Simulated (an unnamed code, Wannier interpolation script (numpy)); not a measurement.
# Spin Hall response of LaTe, part 2 of 2

How well does LaTe turn a charge current into a spin current?

unnamed code; PBE, plane waves, spinors with spin–orbit coupling; Wannier interpolation.

So far. Step 2 (SCF on spinors): The run, held to time reversal, converged; its Fermi energy lies at 11.62 eV on this program's zero. Step 3 (Wannier functions): The run wrote the overlaps, projections and energies for the next step.

### Step 4. Sums over the zone

Level of this step: Wannier interpolation of PBE plane-wave DFT on spinors with spin-orbit coupling, PAW potentials; rigid bands, intrinsic parts (Wannier interpolation script (numpy)).

Now the model is summed over the zone. Several meshes show the convergence; the finer ones use the symmetry of the state to skip equivalent points.

A script picks the subspace from the projections, lowers the spread by a short descent, and takes spin and orbital operators from the orthonormalised projections. Pairs of states closer than 0.02 eV are damped in the spin and orbital sums (the key broadening serves the optics alone). Meshes are rounded to multiples of the Wannier mesh, and the results are averaged over the point group, which imposes its zeros and equalities. The tops of the windows are set anew from the energies on the Wannier mesh. 

Contents of berry.in:

```
seed = w
model = projections
fermi_energy = 11.61961
temperature = 100
threads = 4
electrons = 9
meshes = 28 28 28  56 56 56  84 84 84
reduce_mesh = true
outer_window = -0.91 21.94
frozen_window = -0.91 13.43
subspace_iterations = 15
spread_steps = 150
start = atomic
broadening = 0.05
bands_file = bands.tsv
path = 0 0 0  0.5 0 0.5  0.625 0.25 0.625  0.375 0.375 0.75  0 0 0  0.5 0.5 0.5
check_window = 1.5
```

Command:

```console
python berry.py berry.in
```

Output:

```text
Wannier interpolation of Berry-phase quantities

 bands 66, functions 34, k-points 64 (4 4 4), neighbours 8
 states in the outer window: 36 to 46; frozen: 22 to 28
 subspace: Omega_I = 51.6962 A^2 after 15 iterations; least singular value of the projections 1.05e-05; spread descent 103 steps; share on the trial orbitals 0.9842
 total spread 71.7132 A^2
   n      centre (A)                     spread (A^2)
   1    0.0468   -0.0435   -0.0517     7.3899
   2   -0.0463    0.0441    0.0515     7.3900
   3   -0.0001    0.0000   -0.0006     2.4881
   4    0.0001    0.0000    0.0006     2.4881
   5    0.0004    0.0006   -0.0021     2.9759
   6   -0.0004   -0.0006    0.0021     2.9759
[...]
sums are averaged over 96 operations of the point group (48 with time reversal)
 Fermi level of the model for 9 electrons at 100 K: 11.5405 eV (-79 meV from the typed one)

 bands on the path within 1.5 eV of the Fermi level: miss against the run's own, r.m.s. 29.5 meV, largest 221 meV (1922 levels)
 model ready after 14 s

 anomalous Hall conductivity at the Fermi level (S/cm)
   mesh            T = 0: yz          zx          xy    |  T: yz          zx          xy       seconds   points summed
   28   28   28          0.0         0.0         0.0  |         0.0         0.0         0.0      15.5     21952
   56   56   56          0.0         0.0         0.0  |         0.0         0.0         0.0       4.9      6656
   84   84   84          0.0         0.0         0.0  |         0.0         0.0         0.0      12.3     18304
 mesh 28 28 28: spin Hall z:xy x:yz y:zx     -70.9     -70.9     -70.9; orbital     347.9     347.9     347.9; Nernst   0.000   0.000   0.000
 mesh 56 56 56: spin Hall z:xy x:yz y:zx     -66.8     -66.8     -66.8; orbital     346.6     346.6     346.6; Nernst   0.000   0.000   0.000
 mesh 84 84 84: spin Hall z:xy x:yz y:zx     -67.2     -67.2     -67.2; orbital     347.2     347.2     347.2; Nernst   0.000   0.000   0.000
 largest part removed by the averaging on the shifted mesh 28 28 28 (noise of model and mesh): ahc 0, shc 10, ohc 38

 at the Fermi level, T = 100 K: states below 9.000, density of states 1.265 /eV a cell
[...]
plasma energies xx yy zz (eV):    5.079    5.079    5.079
[...]
spin Hall conductivity ((hbar/e) S/cm); rows current, columns field
   x         0.0        0.0        0.0
             0.0        0.0      -67.2
             0.0       67.2        0.0
   y         0.0        0.0       67.2
             0.0        0.0        0.0
           -67.2        0.0        0.0
   z         0.0      -67.2        0.0
            67.2        0.0        0.0
             0.0        0.0        0.0
 orbital (atom-centred) Hall conductivity ((hbar/e) S/cm); rows current, columns field
   x         0.0        0.0        0.0
             0.0        0.0      347.2
             0.0     -347.2        0.0
   y         0.0        0.0     -347.2
             0.0        0.0        0.0
           347.2        0.0        0.0
   z         0.0      347.2        0.0
          -347.2        0.0        0.0
             0.0        0.0        0.0
[...]
done after 47 s
```

Wall time 47 s (4 threads of Arm Neoverse V1, shared host); peak memory 0.34 GiB.

Counting electrons on the dense mesh moves the Fermi energy by -79 meV from the typed one; the mesh and smearing of the self-consistent run and the miss of the model all enter. All sums of the script use the moved value.

The model follows the run's bands within 1.5 eV of the Fermi energy to 30 meV r.m.s. and 221 meV at worst, inside the 50 and 400 meV that were set as limits.

Wannier model against the run's bands. Electronic bands along the path, in eV, zero at the Fermi level of the self-consistent run; # counts the bands kept:

```
          point     #7     #8     #9    #10    #11    #12   #13   #14
              Γ  -0.11  -0.11  -0.11  -0.11  -0.01  -0.01  0.59  0.59
0.47 of the way  -0.99  -0.99   0.82   0.82   0.87   0.87  0.99  0.99
              X  -1.67  -1.67   1.07   1.07   1.09   1.09  1.33  1.33
0.53 of the way  -1.24  -1.24   1.06   1.06   1.08   1.08  1.30  1.30
              U  -0.47  -0.47   1.01   1.01   1.04   1.04  1.25  1.25
0.47 of the way   0.41   0.41   0.55   0.55   1.07   1.07  1.24  1.24
              K  -0.47  -0.47   1.01   1.01   1.04   1.04  1.25  1.25
0.47 of the way   0.27   0.27   0.49   0.49   0.97   0.97  1.03  1.03
              Γ  -0.11  -0.11  -0.11  -0.11  -0.01  -0.01  0.59  0.59
0.47 of the way   0.02   0.02   0.46   0.46   0.49   0.49  1.14  1.14
              L   0.70   0.70   1.01   1.01   1.03   1.03  1.30  1.30
```

The same for DFT:

```
point     #7     #8     #9    #10    #11    #12   #13   #14
    Γ  -0.11  -0.11  -0.11  -0.11  -0.01  -0.01  0.59  0.59
    X  -1.67  -1.67   1.07   1.07   1.09   1.09  1.33  1.33
    U  -0.46  -0.46   0.99   0.99   1.03   1.03  1.25  1.25
    K  -0.46  -0.46   0.99   0.99   1.03   1.03  1.25  1.25
    Γ  -0.11  -0.11  -0.11  -0.11  -0.01  -0.01  0.59  0.59
    L   0.70   0.70   1.01   1.01   1.03   1.03  1.30  1.30
```

On the meshes from coarse to fine the spin Hall component z:xy at 100 K reads -71, -67 and -67 (hbar/e) S/cm. The last step changes it by under 1 %, so at the Fermi energy the sum has settled for this model.

T = 100 K, mesh [84, 84, 84]. Spin Hall conductivity, z:xy = x:yz = y:zx against shift of the Fermi energy, zero at the neutral filling:

```
shift of the Fermi energy (eV)  spin Hall conductivity, z:xy = x:yz = y:zx ((hbar/e) S/cm)
                         -1.50                                                        14.6
                         -1.40                                                         7.2
                         -1.35                                                           4
                         -1.25                                                        -1.3
                         -1.20                                                        -3.4
                         -1.10                                                        -6.7
                         -1.00                                                        -9.2
                         -0.95                                                       -10.1
                         -0.85                                                       -11.8
                         -0.75                                                       -13.2
                         -0.70                                                       -13.9
                         -0.60                                                       -15.4
                         -0.55                                                       -16.3
                         -0.45                                                       -18.5
                         -0.35                                                       -21.3
                         -0.30                                                         -23
                         -0.20                                                       -27.7
                         -0.10                                                       -36.4
                         -0.05                                                       -50.2
                          0.00                                                       -67.2
                          0.05                                                         -77
                          0.10                                                       -86.6
                          0.20                                                       -88.1
                          0.30                                                       -99.3
                          0.35                                                        -108
                          0.45                                                        -132
                          0.55                                                        -178
                          0.60                                                        -213
                          0.70                                                        -298
                          0.75                                                        -349
                          0.85                                                        -425
                          0.95                                                        -445
                          1.00                                                        -520
                          1.10                                                        -737
                          1.20                                                       -1147
                          1.25                                                       -1202
                          1.35                                                       -1435
                          1.40                                                       -1090
                          1.50                                                         374
```

Lorentzian half width 0.05 eV; sound only where both levels lie in the frozen window. The interband conductivity, Re xx = Re yy = Re zz by photon energy:

```
photon energy (eV)  interband conductivity, Re xx = Re yy = Re zz (S/cm)
             0.000                                                   562
             0.200                                                  1251
             0.400                                                   872
             0.600                                                   504
             0.800                                                   451
             1.000                                                   498
             1.200                                                   617
             1.400                                                   762
             1.600                                                   950
             1.800                                                  1162
             2.000                                                  1267
             2.200                                                  1192
             2.400                                                  1129
             2.600                                                  1105
             2.800                                                  1307
             3.000                                                  1626
             3.200                                                  2076
             3.400                                                  2790
             3.600                                                  3436
             3.800                                                  4052
             4.000                                                  4520
             4.200                                                  5031
             4.400                                                  5456
             4.600                                                  5726
             4.800                                                  5950
             5.000                                                  5165
             5.200                                                  5122
             5.400                                                  5412
             5.600                                                  5866
             5.800                                                  6880
             6.000                                                  7692
```

### Step 5. What came out

```yaml
spin_hall_conductivity_z_xy_spin_current_field_at_100_k: -67 (hbar/e) S/cm
wannier_functions: 34, miss along the path 30 meV r.m.s. near the Fermi energy
```

The spin Hall conductivity z:xy is -67 (hbar/e) S/cm (in doubt, see below). In doubt: the spin Hall value (a trial orbital is missing at some k-point). Only the intrinsic part is computed; wherever there are carriers, scattering adds side-jump and skew parts of either sign.

[Logs and program files are shortened in this print: banners, set-up blocks, solver, clock and traceback lines can be left out without a mark of their own.]

[Logs are printed without paths, hosts, clocks, repeated set-up lines and the standing remarks that a program may print on its own settings, such as how far it seeks lower states.]

[Hosts, paths, dates, database ids (printed as entryN), source tags and the programs' standing remarks are cut or masked in the printed files.]

[Where a cell is said to come from a database of computed structures, the database is the Materials Project.]

[Lattice constants of own cells that a recipe calls measured were typed without a cited source.]
